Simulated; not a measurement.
# SnS (F-43m): from the cell to its phonons, part 2 of 3

Aim: the vibrations of SnS (F-43m), their spectra, and whether the structure is stable.

DFT PBEsol, scalar-relativistic, plane waves, PAW; PAW set soft_1.

So far. Step 3 (Relaxation, k-mesh 12×12×12, smearing width 0.1 eV): Little changed from the start: no atom moved by 0.005 Å and no cell edge by 0.1 %. The relaxed cell has a = 6.417 Å (conventional setting).

### 4. Tight relaxation

Phonons need a cell at rest on their own settings, so the relaxation is repeated with tight tolerances on forces and stress, using the mesh and the filling of the phonon run that follows.

Contents of input.yaml:

```yaml
crystal:
  lattice:
    - [0.0, 3.2083604843, 3.2083604843]
    - [3.2083604843, 0.0, 3.2083604843]
    - [3.2083604843, 3.2083604843, 0.0]
  atoms:
    - { symbol: Sn, position: [0.0, 0.0, 0.0] }
    - { symbol: S, position: [0.75, 0.75, 0.75] }
kpoints:
  mp_grid: { grid: [12, 12, 12] }
hamiltonian:
  xc: pbesol
  pseudopotentials: { kind: paw, paw: { folder: soft_1 }, xc_functional: pbe }
scf:
  occupations: { method: methfessel_paxton, width: 0.2 }
output:
  forces: true
  stress: true
  eigenvalues: true
  write_density: true
  write_potential: true
  elf: true
  volumetric_format: npy
relax:
  adjacent_minimum: "off"
  f_tol: 0.001
  max_steps: 60
  cell: { stress_tol: 0.01 }
```

Started as:

```bash
dft run input.yaml --threads 4 --pin off --max-ram 10240MiB --backend cpu --events-out ev --progress --plain --runs-dir out
```

Numbers of over 12 decimals in the logs are rounded to 6 here.

The program printed:

```text
[...]
Crystal: 2 atoms, lattice volume = 66.051 Å³
Basis set: ecut = 420 eV, 1243 PW (Γ), exchange–correlation on 64×64×64 points (8 copies of the dense FFT grid, shifted against one another)
Bands: 14, of which v1, the nominal top of the filled ones, is band 10 counted from 1 (9 counted from 0)
Symmetry: 24 space group operations
[...]
k-points: 72 of 1728 (time reversal used)
[...]
k-point 71: bands = [... 6 lower, -2.2092, 1.1841, 1.2639, 5.3672, 7.2954, 7.2981, 9.6106, 10.5697]
--- Relaxed structure (2 steps of the walk, 2 accepted, 1 SCFs on fresh bases) ---
[...]
cell:  # Å, volume = 66.1092 Å³
    - [0, 3.209302, 3.209302]
    - [3.209302, 0, 3.209302]
    - [3.209302, 3.209302, 0]
  atoms:
    - { symbol: Sn, position: [0, 0, 0] }
    - { symbol: S, position: [0.750000, 0.750000, 0.750000] }
[key lines of the parts left out:]
SCF converged after 7 iterations
Free energy (F): -6834.964261 eV
Fermi energy:    5.331988 eV
P = ⅓ Tr σ = -0.0075 GPa (-0.075 kbar)
```

Run time: 6.5 s. Hardware: 4 threads of Arm Neoverse V1, shared host; peak memory 0.43 GiB; 25 s of CPU time.

Little changed from the start: no atom moved by 0.005 Å and no cell edge by 0.1 %.

This step gave:

```
pressure        : -0.007455 GPa
volume per atom : 33.05 Å³
```

ELF in the ac plane of a cell with a along [110], b along [-110] and c along [001] of the cube at fractional y = 0.000, with atoms of Sn and S within 0.2 Å of it. It is the smooth field of the valence electrons, not physical close to the nuclei.

Values, 9 rows by 16 columns, each cell a mean:
```
0.12 0.32 0.30 0.10 0.09 0.24 0.36 0.17 0.12 0.32 0.30 0.10 0.09 0.24 0.36 0.17
0.32 0.31 0.17 0.03 0.02 0.11 0.28 0.32 0.32 0.31 0.17 0.03 0.02 0.11 0.28 0.32
0.10 0.07 0.02 0.01 0.01 0.02 0.05 0.10 0.10 0.07 0.02 0.01 0.01 0.02 0.05 0.10
0.02 0.02 0.02 0.04 0.04 0.03 0.02 0.02 0.02 0.02 0.02 0.04 0.04 0.03 0.02 0.02
0.01 0.06 0.22 0.37 0.39 0.27 0.10 0.02 0.01 0.06 0.22 0.37 0.39 0.27 0.10 0.02
0.04 0.29 0.68 0.79 0.78 0.74 0.42 0.07 0.04 0.29 0.68 0.79 0.78 0.74 0.42 0.07
0.16 0.38 0.79 0.44 0.26 0.80 0.52 0.18 0.16 0.38 0.79 0.44 0.26 0.80 0.52 0.18
0.30 0.33 0.65 0.75 0.69 0.74 0.39 0.30 0.30 0.33 0.65 0.75 0.69 0.74 0.39 0.30
0.06 0.26 0.33 0.49 0.53 0.36 0.30 0.10 0.06 0.26 0.33 0.49 0.53 0.36 0.30 0.10
```
Columns run along a (9.1 Å), rows up along c (6.4 Å), edges of the conventional cell, whose origin can differ from the input's. Atoms in or near the plane, at fractional coordinates: Sn at (0.50, 0.00), Sn at (0.00, 0.00), S at (0.75, 0.25), S at (0.25, 0.25).

Electrostatic potential energy in the ac plane of a cell with a along [110], b along [-110] and c along [001] of the cube at fractional y = 0.000, with atoms of Sn and S within 0.2 Å of it. With pseudopotentials it is smooth inside the atoms' cores, unlike the true potential.

Ten even steps from '_' (-34 eV) to '@' (10 eV), each cell a mean:
```
@@==--##@@@@@@@@@@##--++@@##::++%%@@@@@@@@%%++::%%
--::++%%@@@@@@@@@@%%++::--::--##%%@@@@@@@@%%##--::
++**%%@@@@@@@@@@@@@@%%**++**##%%@@@@@@@@@@@@%%##++
%%%%@@@@@@@@@@@@@@@@@@%%%%%%@@@@@@@@@@@@@@@@@@@@%%
@@@@@@@@@@@@@@@@@@@@@@@@@@@@@@@@@@@@@@@@@@@@@@@@@@
@@@@@@@@@@@@@@@@@@@@@@@@@@@@@@@@@@@@@@@@@@@@@@@@@@
@@@@@@@@@@@@@@@@@@@@@@@@@@@@@@@@@@@@@@@@@@@@@@@@@@
@@@@@@@@@@@@@@@@@@@@@@@@@@@@@@@@@@@@@@@@@@@@@@@@@@
@@@@@@@@@@@@@@@@@@@@@@@@@@@@@@@@@@@@@@@@@@@@@@@@@@
@@@@@@@@@@@@%%@@@@@@@@@@@@@@@@@@@@@@%%%%@@@@@@@@@@
@@@@@@@@%%++--++%%@@@@@@@@@@@@@@@@**====**@@@@@@@@
@@@@@@%%==______++%%@@@@@@@@@@@@##::____::##@@@@@@
@@@@@@%%::__..__--%%@@@@@@@@@@@@**__....__**@@@@@@
##%%%%%%==______==%%%%%%##%%%%%%##..____::##%%%%%%
--==##%%##++--++##%%##==----**%%%%**----**%%%%**--
++::==%%%%%%%%%%%%%%==::++==::**%%%%%%%%%%%%**::==
@@**::##@@@@@@@@@@##::**@@@@--++%%@@@@@@@@%%++--@@
```
Columns run along a (9.1 Å; values clipped at the 3rd and 97th percentile), rows up along c (6.4 Å), edges of the conventional cell, whose origin can differ from the input's. Atoms in or near the plane, at fractional coordinates: Sn at (0.50, 0.00), Sn at (0.00, 0.00), S at (0.75, 0.25), S at (0.25, 0.25).

Valence density in the ac plane of a cell with a along [110], b along [-110] and c along [001] of the cube at fractional y = 0.000, with atoms of Sn and S within 0.2 Å of it. It is the smooth field of the valence electrons, not physical close to the nuclei.

Values in units of 1e0 e/Å³, 9 rows by 16 columns, each cell a mean:
```
5.5 1.2 0.1 0.0 0.0 0.1 0.6 4.2 5.5 1.2 0.1 0.0 0.0 0.1 0.6 4.2
0.3 0.1 0.0 0.0 0.0 0.0 0.1 0.3 0.3 0.1 0.0 0.0 0.0 0.0 0.1 0.3
0.0 0.0 0.0 0.0 0.0 0.0 0.0 0.0 0.0 0.0 0.0 0.0 0.0 0.0 0.0 0.0
0.0 0.0 0.0 0.0 0.0 0.0 0.0 0.0 0.0 0.0 0.0 0.0 0.0 0.0 0.0 0.0
0.0 0.0 0.1 0.1 0.1 0.1 0.0 0.0 0.0 0.0 0.1 0.1 0.1 0.1 0.0 0.0
0.0 0.1 0.3 0.7 0.7 0.4 0.1 0.0 0.0 0.1 0.3 0.7 0.7 0.4 0.1 0.0
0.1 0.1 0.6 0.9 0.7 0.8 0.2 0.1 0.1 0.1 0.6 0.9 0.7 0.8 0.2 0.1
0.7 0.3 0.5 0.9 0.9 0.6 0.3 0.6 0.7 0.3 0.5 0.9 0.9 0.6 0.3 0.6
7.5 1.6 0.2 0.2 0.2 0.2 0.8 5.7 7.5 1.6 0.2 0.2 0.2 0.2 0.8 5.7
```
Columns run along a (9.1 Å), rows up along c (6.4 Å), edges of the conventional cell, whose origin can differ from the input's. Atoms in or near the plane, at fractional coordinates: Sn at (0.50, 0.00), Sn at (0.00, 0.00), S at (0.75, 0.25), S at (0.25, 0.25).

The forces vanish by symmetry and the pressure is -0.007 GPa, within the tolerances set. The cell now holds 33.05 Å³/atom.

### 5. Modes at Γ

The zone centre comes first: it holds the modes that light can see, as far as symmetry allows. No field response is asked, since the mesh shows no gap.

input.yaml, the sections that differ from step 4:

```yaml
crystal:
  lattice:
    - [0.0, 3.209302437, 3.209302437]
    - [3.209302437, 0.0, 3.209302437]
    - [3.209302437, 3.209302437, 0.0]
  atoms:
    - { symbol: Sn, position: [0.0, 0.0, 0.0] }
    - { symbol: S, position: [0.75, 0.75, 0.75] }
output:
  eigenvalues: true
phonons:
  method: dfpt
# kpoints, hamiltonian, scf: as in step 4
# relax: removed
```

The program printed:

```text
zone centre: on kpoints.mp_grid the ground state, and the responses unless they are solved on pairs of k-points, stand on 163 of the mesh's 1728 k-points, reduced under 8 symmetry operations, with k and −k counted as one. Each operation leaves every solved displacement unchanged or reverses it
[...]
Crystal: 2 atoms, lattice volume = 66.109 Å³
Basis set: ecut = 420 eV, 1291 PW (Γ), exchange–correlation on 64×64×64 points (8 copies of the dense FFT grid, shifted against one another)
Bands: 14, of which v1, the nominal top of the filled ones, is band 10 counted from 1 (9 counted from 0)
Symmetry: 24 space group operations
k-points: 163 of 1728 (irreducible under 8 space group operations, time reversal used)
[...]
SCF iter   1: F=—  HF=-6835.078210 eV  |F-HF|=—  |Δ(HF+E_count)|=         —  Δρ=1.84e-2  dr2=4.55e-1  ethr=3.10e-3  ⟨swp⟩=6.3  Hψ=14762  notcnv=0
[...]
SCF iter   9: F=-6834.964261 eV  HF=-6834.964261 eV  |F-HF|=9.09e-13  |Δ(HF+E_count)|=  2.32e-10  S|Δr|=    0.00e0  Δρ=4.33e-8  dr2=1.07e-12  ethr=1.00e-12  ⟨swp⟩=6.0  Hψ=12978  notcnv=0
SCF 1 converged in 9 iterations: F = -6834.964261 eV  dr2 = 1.07e-12
[...]
DFPT response loops at Γ: preconditioner auto → Kerker (q_TF=auto, 2.235 Å⁻¹) (partly filled bands, converged f_vac=0.098); β = 1.00, the filter's whole step (`scf.mixing.beta` (0.50) is not read by the response loops under this deck's `scf.mixing.preconditioner`; to damp them name `kerker` or `kerker_dos`, under which they read `scf.mixing.beta`, and type it under 1.00, their step now; both keys bind the ground state too); Broyden in place of MSR1
SCF converged after 9 iterations
[...]
Free energy (F): -6834.964261 eV
[...]
Internal energy: -6834.965710 eV  (E = F + TS)
E sigma→0 (E₀):  -6834.964623 eV
Entropy (-TS):   0.001448 eV (0.724 meV/atom)
Fermi energy:    5.331988 eV
[...]
--- Band table (eV; the first three rows and the last of 163) ---
  k-point 0: bands = [... 6 lower, 0.3877, 2.7424, 2.7424, 2.7424, 7.0419, 7.0419, 7.0419, 10.6283]
  k-point 1: bands = [... 6 lower, 0.1561, 2.7010, 2.7010, 2.8865, 6.9866, 7.1164, 7.1164, 10.9468]
  k-point 2: bands = [... 6 lower, -0.3689, 2.5944, 2.5944, 3.1298, 6.9927, 7.3025, 7.3025, 11.6276]
  k-point 162: bands = [... 6 lower, -2.2092, 1.1841, 1.2639, 5.3672, 7.2954, 7.2981, 9.6106, 10.5697]
--- Phonons (Γ-DFPT): 2 representative perturbations + reference, on 163 of 1728 k-points (Σ response iterations 6) ---
  k mesh reduced under 8 symmetry operations, with k and −k counted as one. Each operation leaves every solved displacement unchanged or reverses it
  ASR residual: 2.141e-5 → 0.000e0 eV/Å²; symmetrization residual: 2.614e-6 eV/Å²
  ASR residual per site (eV/Å²): 4.76e-7 2.14e-5
  Γ frequencies (cm⁻¹): 0.00 0.00 0.00 152.89 152.89 152.89
  non-analytic LO–TO correction: not included (Born effective charges unavailable; polar crystals: no LO–TO splitting at Γ)
```

Elapsed: 13 s, on 4 threads; peak memory 0.7 GiB; 48 s of CPU time.

Numbers from this step:

```
sum-rule residual before enforcement                    : 2.14e-5 eV/Å²
point group                                             : -43m
highest optical mode at the zone centre (no LO-TO term) : 152.9 cm⁻¹
lowest optical zone-centre mode                         : 152.9 cm⁻¹
```

Patterns of degenerate modes are one choice out of their space. The modes at Γ (shares of kinetic energy by element, %):

```csv
mode,frequency (cm⁻¹),symmetry,Sn %,S %
1,0.0,acoustic,79,21
2,0.0,acoustic,79,21
3,0.0,acoustic,79,21
4,152.9,T2,21,79
5,152.9,T2,21,79
6,152.9,T2,21,79
```

Displacements in mode 6 (152.9 cm⁻¹), the largest set to 1:
```
Sn1  0.00  0.00 -0.27
S2   0.00  0.00  1.00
```

Before it was imposed, the acoustic sum rule was missed by 2.1e-5 eV/Å². Small misses are needed for a sound result but don't prove that mesh and cutoff are converged. The lowest optical mode is real, 153 cm⁻¹.

(Part 2 of 3 ends here.)

[Logs are printed without paths, hosts, clocks, repeated set-up lines and the standing remarks that a program may print on its own settings, such as how far it seeks lower states.]

[Hosts, paths, dates, database ids (printed as entryN), source tags and the programs' standing remarks are cut or masked in the printed files.]
